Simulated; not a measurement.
# The (001) face of hcp Be (8-atom slab): surface electronic structure, part 3 of 3

How far below the vacuum do the levels of the (001) face of hcp Be (8-atom slab) lie, and where along the normal do they sit?

DFT, PBEsol, plane-wave PAW, scalar-relativistic; PAW set soft_1.

So far, work function, upper face (eV): step 3 (relaxation) 5.43; step 4 (layer-resolved bands, DOS and potential) 5.42.

## (5) Z+1 stand-in on atom 1

System of this step: Be31B. The cell holds 32 atoms: 1 B and 31 Be. Cell: a = 4.571 Å, b = 4.571 Å, c = 26.545 Å, α = 90.0°, β = 90.0°, γ = 120.0°. It derives from Be. Regions: L1, 4 atoms (1 B and 3 Be); L2, 4 atoms (4 Be); L3, 4 atoms (4 Be); mid, 8 atoms (8 Be); rest, 12 atoms (12 Be). Vacuum lies along c.

An atom with a screened core hole acts much like the next element, so total energies with that element on different sites give core-level shifts. The cell is repeated 2×2×1 to part the stand-in from its images.

The input, input.yaml:

```yaml
crystal:
  lattice:
    - [4.5706, 0.0, 0.0]
    - [-2.2853, 3.9582557106, 0.0]
    - [0.0, 0.0, 26.5447]
  atoms:
    - { symbol: B, position: [0.1666666667, 0.3333333333, 0.7366975235] }
    - { symbol: Be, position: [0.1666666667, 0.8333333333, 0.7366975235] }
    - { symbol: Be, position: [0.6666666667, 0.3333333333, 0.7366975235] }
    - { symbol: Be, position: [0.6666666667, 0.8333333333, 0.7366975235] }
    - { symbol: Be, position: [0.3333333333, 0.1666666667, 0.6683885793] }
    - { symbol: Be, position: [0.3333333333, 0.6666666667, 0.6683885793] }
    - { symbol: Be, position: [0.8333333333, 0.1666666667, 0.6683885793] }
    - { symbol: Be, position: [0.8333333333, 0.6666666667, 0.6683885793] }
    - { symbol: Be, position: [0.1666666667, 0.3333333333, 0.6010789497] }
    - { symbol: Be, position: [0.1666666667, 0.8333333333, 0.6010789497] }
    - { symbol: Be, position: [0.6666666667, 0.3333333333, 0.6010789497] }
    - { symbol: Be, position: [0.6666666667, 0.8333333333, 0.6010789497] }
    - { symbol: Be, position: [0.3333333333, 0.1666666667, 0.533756268] }
    - { symbol: Be, position: [0.3333333333, 0.6666666667, 0.533756268] }
    - { symbol: Be, position: [0.8333333333, 0.1666666667, 0.533756268] }
    - { symbol: Be, position: [0.8333333333, 0.6666666667, 0.533756268] }
    - { symbol: Be, position: [0.1666666667, 0.3333333333, 0.466243732] }
    - { symbol: Be, position: [0.1666666667, 0.8333333333, 0.466243732] }
    - { symbol: Be, position: [0.6666666667, 0.3333333333, 0.466243732] }
    - { symbol: Be, position: [0.6666666667, 0.8333333333, 0.466243732] }
    - { symbol: Be, position: [0.3333333333, 0.1666666667, 0.3989210503] }
    - { symbol: Be, position: [0.3333333333, 0.6666666667, 0.3989210503] }
    - { symbol: Be, position: [0.8333333333, 0.1666666667, 0.3989210503] }
    - { symbol: Be, position: [0.8333333333, 0.6666666667, 0.3989210503] }
    - { symbol: Be, position: [0.1666666667, 0.3333333333, 0.3316114207] }
    - { symbol: Be, position: [0.1666666667, 0.8333333333, 0.3316114207] }
    - { symbol: Be, position: [0.6666666667, 0.3333333333, 0.3316114207] }
    - { symbol: Be, position: [0.6666666667, 0.8333333333, 0.3316114207] }
    - { symbol: Be, position: [0.3333333333, 0.1666666667, 0.2633024765] }
    - { symbol: Be, position: [0.3333333333, 0.6666666667, 0.2633024765] }
    - { symbol: Be, position: [0.8333333333, 0.1666666667, 0.2633024765] }
    - { symbol: Be, position: [0.8333333333, 0.6666666667, 0.2633024765] }
kpoints:
  mp_grid: { grid: [12, 12, 1] }
scf:
  occupations: { method: fermi_dirac, width: 0.05 }
  n_extra_bands: 10
hamiltonian:
  xc: pbesol
  pseudopotentials: { kind: paw, paw: { folder: soft_1 }, xc_functional: pbe }
output:
  forces: true
  write_potential: true
  volumetric_format: []
efield:
  axis: 3
  dipole_correction: true
```

The run is started by

```console
$ dft run input.yaml --threads 4 --pin off --max-ram 14336MiB --backend cpu --events-out ev --progress --plain --runs-dir out
```

Numbers of over 12 decimals in the logs are rounded to 6 here.

The log of the run:

```text
[...]
Crystal: 32 atoms, lattice volume = 480.236 Å³
Basis set: ecut = 420 eV, 9419 PW (Γ), exchange–correlation on 64×64×360 points (8 copies of the dense FFT grid, shifted against one another)
Bands: 43, of which v1, the nominal top of the filled ones, is band 33 counted from 1 (32 counted from 0)
Symmetry: 6 space group operations
[...]
k-points: 19 of 144 (time reversal used)
[...]
SCF iter   1: F=—  HF=-2951.200753 eV  |F-HF|=—  |Δ(HF+E_count)|=         —  Δρ=1.84e-2  dr2=2.50e1  ethr=3.10e-3  p=0.000 e·Å  D=2.55e-10 V/Å  ΔV_dip=-0.00 eV  dr2_dipole=1.80e0  V_vac-E_F(+/−)=8.91/8.91 eV  ⟨swp⟩=19.5  Hψ=8691  notcnv=0  defer=2
efield: sawtooth ramp at fractional position 0.9500 (placed from the atoms, in the widest stretch of the axis that holds none; the zero of the levels goes with the place), width 0.1000; the density the first Hamiltonian is built on has a dipole p = 0.000 e·Å; the dipole correction subtracts the counter field D = 2.55e-10 V/Å, which shifts the + side's vacuum level by -0.00 eV against the − side's; the planar-averaged density in the ramp window peaks in size at 9.5e-6 e/Å³
[...]
SCF iter   2: F=—  HF=-2948.441059 eV  |F-HF|=—  |Δ(HF+E_count)|=    2.76e0  Δρ=8.18e-3  dr2=1.60e0  ethr=3.10e-3  p=0.084 e·Å  D=3.16e-2 V/Å  ΔV_dip=-0.84 eV  dr2_dipole=1.36e-2  V_vac-E_F(+/−)=4.91/5.75 eV  ⟨swp⟩=4.0  Hψ=2059  notcnv=0  defer=34
[...]
SCF iter   8: F=-2948.336884 eV  HF=-2948.336884 eV  |F-HF|=2.07e-7  |Δ(HF+E_count)|=   1.92e-8  Δρ=3.88e-6  dr2=9.29e-8  ethr=1.54e-10  p=0.032 e·Å  D=1.21e-2 V/Å  ΔV_dip=-0.32 eV  dr2_dipole=4.20e-10  V_vac-E_F(+/−)=5.05/5.37 eV  ⟨swp⟩=26.4  Hψ=9714  notcnv=0
SCF 1 converged in 8 iterations: F = -2948.336884 eV  dr2 = 9.29e-8
[...]
WARN: The output density's exchange-correlation potential varies sharply where the density is thin. Do not read a vacuum level from v_tot or v_xc, or from such a field of the output density. On a cell that repeats whose density bears no net charge and no dipole along the vacuum's axis use v_es (v_loc + v_h of the components); under efield.dipole_correction with no amplitude use v_es + v_field, which holds any externa [...]
SCF converged after 8 iterations
Free energy (F): -2948.336884 eV
[...]
Internal energy: -2948.303054 eV  (E = F + TS)
E sigma→0 (E₀):  -2948.319969 eV
Entropy (-TS):   -0.033830 eV (-1.057 meV/atom)
Fermi energy:    1.757368 eV
Dipole field:    D = 0.012121 V/Å  (p = 0.032168 e·Å, saw-weighted, corrected)
Work function:   Φ+ = 5.0452 eV   Φ− = 5.3670 eV
Levels:          The Fermi level and band energies are counted from a zero that moves with the ramp; work functions are not
[...]
--- Forces (eV/Å), atoms counted from 1 ---
  atom   1  B      0.00000000    -0.00000000    -0.74426963
  atom   2  Be    -0.23275397    -0.13438057     0.07140003
  atom   3  Be     0.00000000     0.26876114     0.07140003
  atom   4  Be     0.23275397    -0.13438057     0.07140003
  atom   5  Be    -0.12376912     0.07145813     0.27882195
  atom   6  Be    -0.00000000    -0.14291626     0.27882195
  atom   7  Be     0.12376912     0.07145813     0.27882195
  atom   8  Be     0.00000000     0.00000000    -0.03804391
  atom   9  Be    -0.00000000    -0.00000000    -0.18564790
  atom  10  Be     0.00483710     0.00279270    -0.00466757
  atom  11  Be    -0.00000000    -0.00558540    -0.00466757
  atom  12  Be    -0.00483710     0.00279270    -0.00466757
  atom  13  Be    -0.01136413     0.00656108    -0.04991707
  atom  14  Be     0.00000000    -0.01312217    -0.04991707
  atom  15  Be     0.01136413     0.00656108    -0.04991707
  atom  16  Be     0.00000000     0.00000000    -0.02276072
  atom  17  Be    -0.00000000     0.00000000     0.00141318
  atom  18  Be     0.00334475     0.00193109     0.04103842
  atom  19  Be    -0.00000000    -0.00386218     0.04103842
  atom  20  Be    -0.00334475     0.00193109     0.04103842
  atom  21  Be    -0.00869768     0.00502161    -0.00002849
  atom  22  Be     0.00000000    -0.01004321    -0.00002849
  atom  23  Be     0.00869768     0.00502161    -0.00002849
  atom  24  Be     0.00000000     0.00000000     0.00864115
  atom  25  Be    -0.00000000     0.00000000    -0.00730657
  atom  26  Be     0.00414110     0.00239086    -0.00926712
  atom  27  Be    -0.00000000    -0.00478173    -0.00926712
  atom  28  Be    -0.00414110     0.00239086    -0.00926712
  atom  29  Be    -0.00930734     0.00537360     0.00271716
  atom  30  Be     0.00000000    -0.01074720     0.00271716
  atom  31  Be     0.00930734     0.00537360     0.00271716
  atom  32  Be     0.00000000    -0.00000000    -0.00235654
  max |Σ_I F_I| component: 3.90e-5 eV/Å
--- Band table (eV; the first three rows and the last of 19) ---
  k-point 0: bands = [... 29 lower, -0.6679, -0.0887, -0.0887, -0.0863, 2.1122, 3.6908, 3.6908, 3.7429, ... 6 higher]
  k-point 1: bands = [... 29 lower, -0.4378, 0.0001, 0.0014, 0.0940, 2.2144, 3.6885, 3.7272, 3.8064, ... 6 higher]
  k-point 2: bands = [... 29 lower, 0.1806, 0.2625, 0.2635, 0.6064, 2.5003, 3.7386, 3.7744, 3.8311, ... 6 higher]
  k-point 18: bands = [... 29 lower, 0.9788, 1.2178, 1.2527, 1.2707, 1.6413, 1.8520, 1.9425, 1.9856, ... 6 higher]
```

The job ended after 36 s (4 threads of Intel Xeon at 2.50GHz (Skylake/Cascade Lake), shared host; peak memory 0.97 GiB).

Numbers from this step:

```
free energy             : -2948.3369 eV
energy at zero smearing : -2948.3200 eV
smearing term TS        : 0.03383 eV
Fermi energy            : 1.757 eV
symmetry operations     : 6
```

## (6) Z+1 stand-in on atom 5

System of this step: Be31B. The cell holds 32 atoms: 31 Be and 1 B. Its edges and angles: a = 4.571 Å, b = 4.571 Å, c = 26.545 Å, α = 90.0°, β = 90.0°, γ = 120.0°. It derives from Be. Regions: L1, 4 atoms (4 Be); L2, 4 atoms (1 B and 3 Be); L3, 4 atoms (4 Be); mid, 8 atoms (8 Be); rest, 12 atoms (12 Be). Vacuum lies along c.

The same swap on atom 5.

Edit input.yaml of step 5 so:

```diff
@@ -6,3 +6,3 @@
   atoms:
-    - { symbol: B, position: [0.1666666667, 0.3333333333, 0.7366975235] }
+    - { symbol: Be, position: [0.1666666667, 0.3333333333, 0.7366975235] }
     - { symbol: Be, position: [0.1666666667, 0.8333333333, 0.7366975235] }
@@ -10,3 +10,3 @@
     - { symbol: Be, position: [0.6666666667, 0.8333333333, 0.7366975235] }
-    - { symbol: Be, position: [0.3333333333, 0.1666666667, 0.6683885793] }
+    - { symbol: B, position: [0.3333333333, 0.1666666667, 0.6683885793] }
     - { symbol: Be, position: [0.3333333333, 0.6666666667, 0.6683885793] }
```

The log of the run:

```text
[...]
Crystal: 32 atoms, lattice volume = 480.236 Å³
Basis set: ecut = 420 eV, 9419 PW (Γ), exchange–correlation on 64×64×360 points (8 copies of the dense FFT grid, shifted against one another)
Bands: 43, of which v1, the nominal top of the filled ones, is band 33 counted from 1 (32 counted from 0)
Symmetry: 6 space group operations
[...]
k-point 0: bands = [... 29 lower, -0.3784, -0.1371, -0.1346, -0.1346, 2.5258, 3.5307, 3.6167, 3.6167, ... 6 higher]
  k-point 1: bands = [... 29 lower, -0.2736, -0.0478, -0.0464, 0.0453, 2.5227, 3.5520, 3.6120, 3.6812, ... 6 higher]
  k-point 2: bands = [... 29 lower, 0.1385, 0.2139, 0.2148, 0.5414, 2.5718, 3.6187, 3.7036, 3.7147, ... 6 higher]
  k-point 18: bands = [... 29 lower, 0.9509, 1.2013, 1.2956, 1.3610, 1.7933, 1.9385, 1.9719, 2.0756, ... 6 higher]
[key lines of the parts left out:]
SCF converged after 8 iterations
Free energy (F): -2948.251919 eV
Fermi energy:    1.710677 eV
Dipole field:    D = 0.004340 V/Å  (p = 0.011519 e·Å, saw-weighted, corrected)
Work function:   Φ+ = 5.2653 eV   Φ− = 5.3805 eV
```

The job ended after 36 s (4 threads; peak memory 0.96 GiB).

This step gave:

```
free energy             : -2948.2519 eV
energy at zero smearing : -2948.2341 eV
smearing term TS        : 0.03571 eV
Fermi energy            : 1.711 eV
```

## (7) Z+1 stand-in on atom 9

System of this step: Be31B. The cell holds 32 atoms: 31 Be and 1 B. Its edges and angles: a = 4.571 Å, b = 4.571 Å, c = 26.545 Å, α = 90.0°, β = 90.0°, γ = 120.0°. It derives from Be. Regions: L1, 4 atoms (4 Be); L2, 4 atoms (4 Be); L3, 4 atoms (1 B and 3 Be); mid, 8 atoms (8 Be); rest, 12 atoms (12 Be). Vacuum lies along c.

The same swap on atom 9.

Edit input.yaml of step 6 so:

```diff
@@ -10,3 +10,3 @@
     - { symbol: Be, position: [0.6666666667, 0.8333333333, 0.7366975235] }
-    - { symbol: B, position: [0.3333333333, 0.1666666667, 0.6683885793] }
+    - { symbol: Be, position: [0.3333333333, 0.1666666667, 0.6683885793] }
     - { symbol: Be, position: [0.3333333333, 0.6666666667, 0.6683885793] }
@@ -14,3 +14,3 @@
     - { symbol: Be, position: [0.8333333333, 0.6666666667, 0.6683885793] }
-    - { symbol: Be, position: [0.1666666667, 0.3333333333, 0.6010789497] }
+    - { symbol: B, position: [0.1666666667, 0.3333333333, 0.6010789497] }
     - { symbol: Be, position: [0.1666666667, 0.8333333333, 0.6010789497] }
```

The log of the run:

```text
[...]
Crystal: 32 atoms, lattice volume = 480.236 Å³
Basis set: ecut = 420 eV, 9419 PW (Γ), exchange–correlation on 64×64×360 points (8 copies of the dense FFT grid, shifted against one another)
Bands: 43, of which v1, the nominal top of the filled ones, is band 33 counted from 1 (32 counted from 0)
Symmetry: 6 space group operations
[...]
k-point 0: bands = [... 29 lower, -0.2510, -0.1548, -0.1548, -0.1501, 1.8972, 3.3795, 3.5320, 3.5320, ... 6 higher]
  k-point 1: bands = [... 29 lower, -0.1195, -0.0669, -0.0642, 0.0245, 2.0081, 3.3678, 3.5339, 3.5958, ... 6 higher]
  k-point 2: bands = [... 29 lower, 0.1925, 0.1943, 0.2159, 0.4877, 2.2395, 3.3831, 3.5975, 3.6181, ... 6 higher]
  k-point 18: bands = [... 29 lower, 1.1755, 1.2703, 1.3156, 1.3620, 1.8488, 1.9496, 1.9705, 2.0280, ... 6 higher]
[key lines of the parts left out:]
SCF converged after 9 iterations
Free energy (F): -2947.940330 eV
Fermi energy:    1.709587 eV
Dipole field:    D = 0.001320 V/Å  (p = 0.003503 e·Å, saw-weighted, corrected)
Work function:   Φ+ = 5.3403 eV   Φ− = 5.3753 eV
```

The job ended after 35 s (4 threads; peak memory 0.98 GiB; 1.9 min of CPU time).

This step gave:

```yaml
free_energy: -2947.9403 eV
energy_at_zero_smearing: -2947.9211 eV
smearing_term_ts: 0.03841 eV
fermi_energy: 1.710 eV
```

## (8) Z+1 stand-in on atom 13

System of this step: Be31B. The cell holds 32 atoms: 31 Be and 1 B. Its edges and angles: a = 4.571 Å, b = 4.571 Å, c = 26.545 Å, α = 90.0°, β = 90.0°, γ = 120.0°. It derives from Be. Regions: L1, 4 atoms (4 Be); L2, 4 atoms (4 Be); L3, 4 atoms (4 Be); mid, 8 atoms (1 B and 7 Be); rest, 12 atoms (12 Be). Vacuum lies along c.

The same swap on atom 13.

Edit input.yaml of step 7 so:

```diff
@@ -14,3 +14,3 @@
     - { symbol: Be, position: [0.8333333333, 0.6666666667, 0.6683885793] }
-    - { symbol: B, position: [0.1666666667, 0.3333333333, 0.6010789497] }
+    - { symbol: Be, position: [0.1666666667, 0.3333333333, 0.6010789497] }
     - { symbol: Be, position: [0.1666666667, 0.8333333333, 0.6010789497] }
@@ -18,3 +18,3 @@
     - { symbol: Be, position: [0.6666666667, 0.8333333333, 0.6010789497] }
-    - { symbol: Be, position: [0.3333333333, 0.1666666667, 0.533756268] }
+    - { symbol: B, position: [0.3333333333, 0.1666666667, 0.533756268] }
     - { symbol: Be, position: [0.3333333333, 0.6666666667, 0.533756268] }
```

The log of the run:

```text
[...]
Crystal: 32 atoms, lattice volume = 480.236 Å³
Basis set: ecut = 420 eV, 9419 PW (Γ), exchange–correlation on 64×64×360 points (8 copies of the dense FFT grid, shifted against one another)
Bands: 43, of which v1, the nominal top of the filled ones, is band 33 counted from 1 (32 counted from 0)
Symmetry: 6 space group operations
[...]
k-point 0: bands = [... 29 lower, -0.1776, -0.1674, -0.1631, -0.1631, 1.7345, 3.2004, 3.4979, 3.4979, ... 6 higher]
  k-point 1: bands = [... 29 lower, -0.0791, -0.0767, -0.0280, 0.0076, 1.8014, 3.2001, 3.4910, 3.5506, ... 6 higher]
  k-point 2: bands = [... 29 lower, 0.1763, 0.1770, 0.2975, 0.4208, 2.0309, 3.1539, 3.5732, 3.5797, ... 6 higher]
  k-point 18: bands = [... 29 lower, 1.1496, 1.3045, 1.3432, 1.3713, 1.8572, 1.9661, 1.9781, 2.0253, ... 6 higher]
[key lines of the parts left out:]
SCF converged after 9 iterations
Free energy (F): -2947.779745 eV
Fermi energy:    1.706524 eV
Dipole field:    D = 0.000162 V/Å  (p = 0.000430 e·Å, saw-weighted, corrected)
Work function:   Φ+ = 5.3764 eV   Φ− = 5.3807 eV
```

Run time: 34 s. Hardware: 4 threads; peak memory 0.97 GiB.

This step gave:

* free energy: -2947.7797 eV
* energy at zero smearing: -2947.7564 eV
* smearing term TS: 0.04667 eV
* Fermi energy: 1.707 eV

## (9) Shifts from the Z+1 runs

An atom with a screened core hole acts like the next element, so the difference of two such total energies is the shift between the two sites; positive is more bound. Shifts count from the last listed atom of each element.

```tsv
atom	region	replaced by	shell meant	free energy (eV)	shift (eV)
Be1	layer 1	B	1s	-2948.337	-0.56
Be5	layer 2	B	1s	-2948.252	-0.47
Be9	layer 3	B	1s	-2947.940	-0.16
Be13	middle	B	1s	-2947.780	+0.00
```

The stand-in's nearest image is 4.6 Å away. The method gives no absolute levels and the same shift for every shell of an atom.

## (10) What came out

```json
{"work function": "5.42 eV", "states held at the top": "-0.44 eV at K (44 % on each face); 0.87 eV at K (50 % on each face); -1.79 eV at M (48 % on each face); -1.79 eV at M (48 % on each face)", "Be core shifts among the listed atoms, from the last listed one": "-0.56 to +0.00 eV"}
```

The Fermi level of the (001) face of hcp Be (8-atom slab) lies 5.42 eV below the vacuum. 5 levels of weight over 0.3 between −3.0 and 2.5 eV at the labelled points keep to the outer layers (over 36 % in the top region, under 6 % in the middle), as surface states do (in so thin a slab a quantum-well level with a node in the middle can look the same); of these the nearest to the zero is at -0.44 eV (K). Core shifts by the Z+1 route: Be -0.56 to +0.00 eV. Among the sites run, the most bound Be 1s level is that of Be13 (middle), bonded to 12 Be; the least bound, 0.56 eV shallower, that of Be1 (layer 1), bonded to 9 Be. At 21.2 eV the valence spectrum has its highest listed peaks within 10.8 eV at 1.1 eV (Be 2p*), 1.5 eV (Be 2s), 2.4 eV (Be 2s), 3.1 eV (Be 2s) and 4.2 eV (Be 2s). At 1486.7 eV the valence spectrum has its highest listed peaks within 12.2 eV at 4.2 eV (Be 2s), 5.3 eV (Be 2s), 6.0 eV (Be 2s), 7.0 eV (Be 2s) and 7.5 eV (Be 2s). The shell named is the one with most of the intensity, cross sections included, not always the one with most states there. Small or evenly spaced maxima in the DOS and spectra can be ripples of the k-mesh or the slab's few quantum-well levels. The slab's own atoms span 12.6 Å, so bulk bands appear as a few quantum-well levels, and states of the two faces can mix.

[Logs are printed without paths, hosts, clocks, repeated set-up lines and the standing remarks that a program may print on its own settings, such as how far it seeks lower states.]

[Hosts, paths, dates, database ids (printed as entryN), source tags and the programs' standing remarks are cut or masked in the printed files.]

[Maps of the electrostatic potential energy from the program leave out the sawtooth potential of an applied field or a dipole correction, so their vacuum need not be flat; work functions include it.]
